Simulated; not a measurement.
## Starting-point dependence of the GW gap of AlH3 (R-3c)

How much of the starting functional survives in the G0W0 gap of AlH3 (R-3c)?

Main program and level: unnamed code; G0W0 on several functionals, plane waves, PAW.

### 1. The starting structure

It takes space group R-3c (No. 167, trigonal). The conventional cell has a = 4.449 Å, b = 4.449 Å, c = 11.804 Å, α = 90.00°, β = 90.00°, γ = 120.00°. Al has 6 H at 1.72 Å nearest. Nearest to H lie 2 Al at 1.72 Å. Farther neighbours are not listed.

The cell and positions come from the Crystallography Open Database and are kept as given unless a step says otherwise. The default PAW set here is soft_2. Its files were made with PBE.

### 2. G0W0 on r2SCAN

Now the one-shot GW correction: screening in the RPA, then the self-energy of the levels asked for.

This step: G0W0 on r2SCAN, plane waves, PAW.

File input.yaml:

```yaml
crystal:
  lattice:
    - [2.22465, 1.2844022764, 3.9345666667]
    - [-2.22465, 1.2844022764, 3.9345666667]
    - [0.0, -2.5688045527, 3.9345666667]
  atoms:
    - { symbol: Al, position: [0.0, 0.0, 0.0] }
    - { symbol: Al, position: [0.5, 0.5, 0.5] }
    - { symbol: H, position: [0.878, 0.622, 0.25] }
    - { symbol: H, position: [0.25, 0.878, 0.622] }
    - { symbol: H, position: [0.622, 0.25, 0.878] }
    - { symbol: H, position: [0.122, 0.378, 0.75] }
    - { symbol: H, position: [0.75, 0.122, 0.378] }
    - { symbol: H, position: [0.378, 0.75, 0.122] }
kpoints:
  mp_grid: { grid: [4, 4, 4] }
hamiltonian:
  xc: r2scan
scf:
  occupations: { method: fixed }
gw:
  n_empty_bands: 605
  ecut_chi: 250.0
  qp_bands: [v2, c2]
  qp_kpoints: band_edges
  screening: { model: contour_deformation }
```

Launch:

```bash
$ dft run input.yaml --threads 3 --pin off --max-ram 64512MiB --backend cuda --events-out ev --progress --plain --runs-dir out --devices 1 --max-vram 24GiB  # rebuilt from the run's record
```

Numbers of over 12 decimals in the logs are rounded to 6 here.

What it wrote:

```text
GPUs: using 1 of 1 available (devices: 1).
Engine: dft, x86_64-unknown-linux-gnu
Pseudopotentials: kind: paw
Pseudopotential: Al, paw, valence charge 3, recommended cutoff 500 eV (meta_gga), Al.paw
Pseudopotential: H, paw, valence charge 1, recommended cutoff 500 eV (meta_gga), H.paw
Functional definition: r2SCAN
  parameter k0 = 0.174
  parameter k1 = 0.065
  parameter a1 = 4.9479
  exchange = r2scan_x(k0 = k0, k1 = k1, a1 = a1)
  correlation = r2scan_c
device memory: the entry about to start is reckoned to put 0.8 GiB on a device that reports 63.9 GiB free (of which the cap on the GPU budget leaves the run 24.0 GiB)
GPU FFT provider: cuFFT
GPU libraries: cuBLAS 13.8.2, cuFFT 12.4.0, cuSOLVER 12.3.4
Crystal: 8 atoms, lattice volume = 67.454 Å³
Basis set: ecut = 500 eV, 1701 PW (Γ), exchange–correlation on 144×144×144 points (64 copies of the dense FFT grid, shifted against one another)
Bands: 14, of which v1, the nominal top of the filled ones, is band 6 counted from 1 (5 counted from 0)
Symmetry: 12 space group operations
Space group: R-3c (ITA 167), of the structure as read, at distance tolerance 4.1e-5 Å
k-points: 13 of 64
Non-local potential: Al, projectors of the file, l = 0: 2, l = 1: 2, l = 2: 1
Non-local potential: H, projectors of the file, l = 0: 2, l = 1: 1
PAW form: soft (Blöchl's): semilocal exchange-correlation on the pseudo side does not see the compensation charge
PAW frozen core: Al, regenerated for the run's functional (the file was generated under x = pbe(κ = 0.804, μ = 0.219515), c = pbe(β = 0.066725))
PAW one-centre angular grid: Al, 302 points (default); XC on 160 Gauss nodes
PAW one-centre angular grid: H, 302 points (default); XC on 160 Gauss nodes
Initial density: superposition of atomic densities (neutral atoms: chi_scale 0, normalization atom), corrected by the library's trained network
Initial wavefunctions: pseudopotential atomic-orbital guess
GPU buffer pool allocated for 46656 grid points (all kernels)
GPU transforms: local potential and band sums: pruned to the plane-wave sphere, on 36×36×36
Functional: x = r2scan, c = r2scan; τ floored in thin density (d = 2e-4 eV/Å³)
SCF iter   1: F=—  HF=-1177.011571 eV  |F-HF|=—  |Δ(HF+E_count)|=         —  Δρ=4.14e-3  dr2=1.16e-2  dr2_τ=3.12e-2  ethr=1.77e-3  ⟨swp⟩=4.2  Hψ=956  notcnv=0  defer=63
preconditioner: auto → none  [insulator: Δε(μ)=2.806 eV  Ē_g=12.013 eV  n_scr=14 (ndim 8)  ℏωp=15.7 eV  f_vac=0.000  ε∞_Penn≈2.7]
SCF iter   2: F=—  HF=-1177.041457 eV  |F-HF|=—  |Δ(HF+E_count)|=   2.99e-2  Δρ=3.34e-3  dr2=6.81e-3  dr2_τ=5.96e-5  ethr=9.69e-5  ⟨swp⟩=2.1  Hψ=399  notcnv=0  defer=70
SCF iter   3: F=—  HF=-1177.041159 eV  |F-HF|=—  |Δ(HF+E_count)|=   2.99e-4  Δρ=2.08e-3  dr2=2.34e-3  dr2_τ=3.86e-5  ethr=5.67e-5  ⟨swp⟩=2.0  Hψ=234  notcnv=0  defer=78
SCF iter   4: F=—  HF=-1177.041673 eV  |F-HF|=—  |Δ(HF+E_count)|=   5.14e-4  Δρ=7.41e-4  dr2=2.87e-4  dr2_τ=4.26e-6  ethr=1.95e-5  ⟨swp⟩=3.0  Hψ=234  notcnv=0  defer=78
SCF iter   5: F=—  HF=-1177.041654 eV  |F-HF|=—  |Δ(HF+E_count)|=   1.89e-5  Δρ=6.93e-5  dr2=2.84e-6  dr2_τ=5.64e-8  ethr=2.39e-6  ⟨swp⟩=3.0  Hψ=232  notcnv=0  defer=62
SCF iter   6: F=-1177.041654 eV  HF=-1177.041653 eV  |F-HF|=1.07e-7  |Δ(HF+E_count)|=   4.02e-7  Δρ=1.38e-5  dr2=9.16e-8  dr2_τ=1.62e-9  ethr=8.33e-10  ⟨swp⟩=5.9  Hψ=1101  notcnv=0
SCF 1 converged in 6 iterations: F = -1177.041654 eV  dr2 = 9.16e-8
  greatest PAW one-centre occupation: 0.379 electrons in one spin orbital (limit 2), on the Al atom at site 1 (counted from 0), in its partial waves of l = 0
device memory: the entry about to start is reckoned to put 0.9 GiB on a device that reports 63.9 GiB free (of which the cap on the GPU budget leaves the run 24.0 GiB)
NSCF: frozen V_eff on 13 k-points, pencils in batches of 32, up to order 56
the band table was solved once the SCF had ended and its energy, with any forces and stress, was formed, with the checks that follow a solve (1163 applications of the Hamiltonian). They found nothing against the state; the energy, forces and stress were not computed again (output.eigenvalues in the input reference)
device memory: the entry about to start is reckoned to put 3.1 GiB on a device that reports 63.9 GiB free (of which the cap on the GPU budget leaves the run 24.0 GiB)
NSCF: frozen V_eff on 13 k-points
G₀W₀ screening: q 1/13
[... further progress lines ...]
device memory: the entry about to start is reckoned to put 0.4 GiB on a device that reports 72.1 GiB free (of which the cap on the GPU budget leaves the run 24.0 GiB)
NSCF: frozen V_eff on 1 k-points
device memory: the entry about to start is reckoned to put 0.4 GiB on a device that reports 72.1 GiB free (of which the cap on the GPU budget leaves the run 24.0 GiB)
NSCF: frozen V_eff on 1 k-points
device memory: the entry about to start is reckoned to put 0.4 GiB on a device that reports 72.1 GiB free (of which the cap on the GPU budget leaves the run 24.0 GiB)
NSCF: frozen V_eff on 1 k-points
SCF converged after 6 iterations
Free energy (F): -1177.041654 eV
Harris-Foulkes:  -1177.041653 eV  (|F-HF|=1.07e-7)
Internal energy: -1177.041654 eV  (E = F + TS)
E sigma→0 (E₀):  -1177.041654 eV
Fermi energy:    0.759845 eV
--- Per-component energies (eV) ---
  E_band       = -29.163005
  E_kinetic    = 134.896423
  E_local      = -95.186495  (includes V_loc(G=0)·N_el)
  E_nonlocal   = 27.111364
  E_hartree    = 24.986717
  E_xc         = -130.148556
  E_vxc        = -140.682963  (∫ρ·V_xc dr)
  E_paw        = -949.418341  (= ΣΔE_a)
  E_vpaw       = -11.058020  (= ΣTr[D̂ρ^β])
  E_aug_tail   = -0.002799  (compensation charges beyond the density's cutoff)
  E_vtau       = 5.787986  (kinetic-family band-sum trace: ∫τ·v_τ [+ j·A + Jᵃ·Aᵃ] dr)
  E_ewald      = -189.159750
  E_core_change = -0.120216  (= ΣΔE_core)
  E_smearing   = -0.000000  (= −TS)
  E_closure    = 0.000000  (closes the sum)
  Σ components = -1177.041654   (vs F -1177.041654, Δ=0.00e0)
--- Band table (eV; the first three rows and the last of 13) ---
  k-point 0: bands = [... 2 lower, -1.0295, -1.0295, 0.6783, 0.6783, 3.7250, 7.3563, 7.4027, 7.4027, ... 4 higher]
  k-point 1: bands = [... 2 lower, -1.4079, -1.1053, 0.0303, 0.2687, 4.7355, 6.5135, 7.3820, 7.8934, ... 4 higher]
  k-point 2: bands = [... 2 lower, -0.9543, -0.9543, -0.5907, -0.5907, 5.3978, 5.3978, 9.1016, 9.1016, ... 4 higher]
  k-point 12: bands = [... 2 lower, -0.4932, -0.4932, -0.4932, -0.4932, 6.3367, 6.3367, 9.8990, 9.8990, ... 4 higher]
--- G₀W₀: contour deformation, 7 samples at zero and on the imaginary axis and 2 off it, 64 q-points, 605 empty bands' worth ---
  eigenvalues of the whole cell's RPA ε∞ on this k-mesh (on a slab, of 1 + 4πα/V) = 3.6483, 3.6483, 3.7996; static W/v taken at q = 0 is 0.270530
  bands read: the sum over 611 bands ends inside a degenerate multiplet in 4 slots, whose members it reads at an even weight; the widest, k=2: bands 611 to 612 (counted from 1) at 1/2 each
  gw.qp_kpoints: band_edges: 11 of 13 stored k-points solved, in 1 pass; an edge of the gap read off the rows below is read off those points alone
    valence top: of the k-points left out ik 7 came nearest to being solved in a further pass, in band 6 (counted from 1, as in the quasiparticle table): it holds the edge there only if its correction is more favourable than any solved in that band by at least 0.503 eV; those differ by 0.047 eV
    conduction bottom: of the k-points left out ik 7 came nearest to being solved in a further pass, in band 7 (counted from 1, as in the quasiparticle table): it holds the edge there only if its correction is more favourable than any solved in that band by at least 1.292 eV; those differ by 0.262 eV
    ik  band        ε_KS         Σx   Σc(E_QP)       V_xc       Z   E_QP_lin       E_QP  E_QP is
     0     5      0.6783   -15.8667     1.9755   -12.5638  0.7879    -0.6688    -0.6491  root
     0     6      0.6783   -15.8667     1.9755   -12.5638  0.7879    -0.6688    -0.6491  root
     0     7      3.7250    -7.8247    -3.5159   -11.9249  0.8176     4.3118     4.3093  root
     0     8      7.3563    -3.5424    -3.9551    -7.8542  0.8250     7.7143     7.7131  root
     1     5      0.0303   -15.9421     2.1368   -12.4734  0.7830    -1.3231    -1.3014  root
     1     6      0.2687   -16.0051     2.0671   -12.6097  0.7851    -1.0802    -1.0594  root
     1     7      4.7355    -7.1879    -3.6474   -11.3886  0.8166     5.2912     5.2887  root
     1     8      6.5135    -5.5211    -3.9072    -9.9362  0.8170     7.0239     7.0215  root
     2     5     -0.5907   -16.1380     2.2953   -12.5088  0.7782    -1.9484    -1.9245  root
     2     6     -0.5907   -16.1380     2.2953   -12.5088  0.7782    -1.9484    -1.9245  root
     2     7      5.3978    -5.8271    -3.7213   -10.0441  0.8211     5.8955     5.8934  root
     2     8      5.3978    -5.8271    -3.7213   -10.0441  0.8211     5.8955     5.8934  root
     3     5     -1.1185   -15.9380     2.4393   -12.1638  0.7730    -2.4800    -2.4533  root
     3     6      0.7598   -15.6265     1.9088   -12.4080  0.7895    -0.5685    -0.5498  root
     3     7      5.7992    -7.6767    -3.8070   -12.0517  0.8086     6.3702     6.3673  root
     3     8      7.1699    -3.9172    -3.8908    -8.1406  0.8238     7.5035     7.5024  root
     4     5     -1.2379   -16.0349     2.4553   -12.2619  0.7717    -2.5818    -2.5557  root
     4     6      0.6010   -16.0610     1.9830   -12.7598  0.7874    -0.7365    -0.7171  root
     4     7      6.9072    -6.1193    -3.9664   -10.6005  0.8109     7.4247     7.4220  root
     4     8      7.4644    -4.9059    -4.0305    -9.3679  0.8146     7.8977     7.8958  root
     6     5     -2.3065   -16.5445     2.9227   -12.2574  0.7577    -3.7049    -3.6709  root
     6     6      0.7521   -15.2794     1.8515   -12.1376  0.7908    -0.5562    -0.5383  root
     6     7      6.9109    -4.5795    -3.8078    -8.7100  0.8218     7.2345     7.2336  root
     6     8      8.9093    -6.5081    -4.3319   -11.3650  0.7907     9.4383     9.4342  root
[...]
11     5      0.1080   -16.1436     2.0958   -12.7311  0.7837    -1.2293    -1.2086  root
    11     6      0.1080   -16.1436     2.0958   -12.7311  0.7837    -1.2293    -1.2086  root
    11     7      7.3213    -4.8942    -3.9990    -9.3401  0.8151     7.7702     7.7682  root
    11     8      7.3213    -4.8942    -3.9990    -9.3401  0.8151     7.7702     7.7682  root
    12     5     -0.4932   -16.2520     2.2976   -12.6168  0.7783    -1.8544    -1.8307  root
    12     6     -0.4932   -16.2520     2.2976   -12.6168  0.7783    -1.8544    -1.8307  root
    12     7      6.3367    -5.7619    -3.9103   -10.1770  0.8177     6.8438     6.8415  root
    12     8      6.3367    -5.7619    -3.9103   -10.1770  0.8177     6.8438     6.8415  root
```

The job ended after 17 s (1 × NVIDIA H100 80GB HBM3 (shared by 3 runs) with 3 threads of AMD EPYC 7R13 (Zen 3), shared host; peak memory 2.2 GiB).

In the SCF lines HF is the Harris–Foulkes energy and dr2 the Hartree energy of the density residual, in eV; the loop may stop once dr2 is under the threshold and the program's other checks hold. Hψ counts applications of the Hamiltonian.

This step gave:

```
bands summed                                 : 611
RPA ε∞ on this mesh (eigenvalues)            : 3.648, 3.648, 3.800
plane waves in the screening matrix          : 587
q-points in the mesh                         : 64
G0W0 gap on the mesh                         : 4.848 eV
k of the valence top                         : 0, -0.5, -0.5
k of the conduction bottom                   : 0, 0, 0
starting gap on the mesh                     : 2.965 eV
Z at the valence top                         : 0.7908
Z at the conduction bottom                   : 0.8176
least direct G0W0 gap on the computed points : 4.958 eV
```

The gap on the mesh goes from 2.97 eV to 4.85 eV, a correction of +1.88 eV. Between the two edge states, bare exchange in place of the xc potential would open the gap by 7.24 eV, and correlation takes back 5.37 eV.

(Part 1 of 2 ends here.)

[Paths, hosts, dates, memory and timing lines, banners, echoed tables and standing remarks are left out of the program output.]

[Logs are printed without paths, hosts, clocks, repeated set-up lines and the standing remarks that a program may print on its own settings, such as how far it seeks lower states.]

[Runs of the session that timed out or met a known fault of the program may be left out.]

[Cells called generated may have been cut or substituted from an entry of the Crystallography Open Database or the Materials Project.]

[Hosts, paths, dates, database ids (printed as entryN), source tags and the programs' standing remarks are cut or masked in the printed files.]
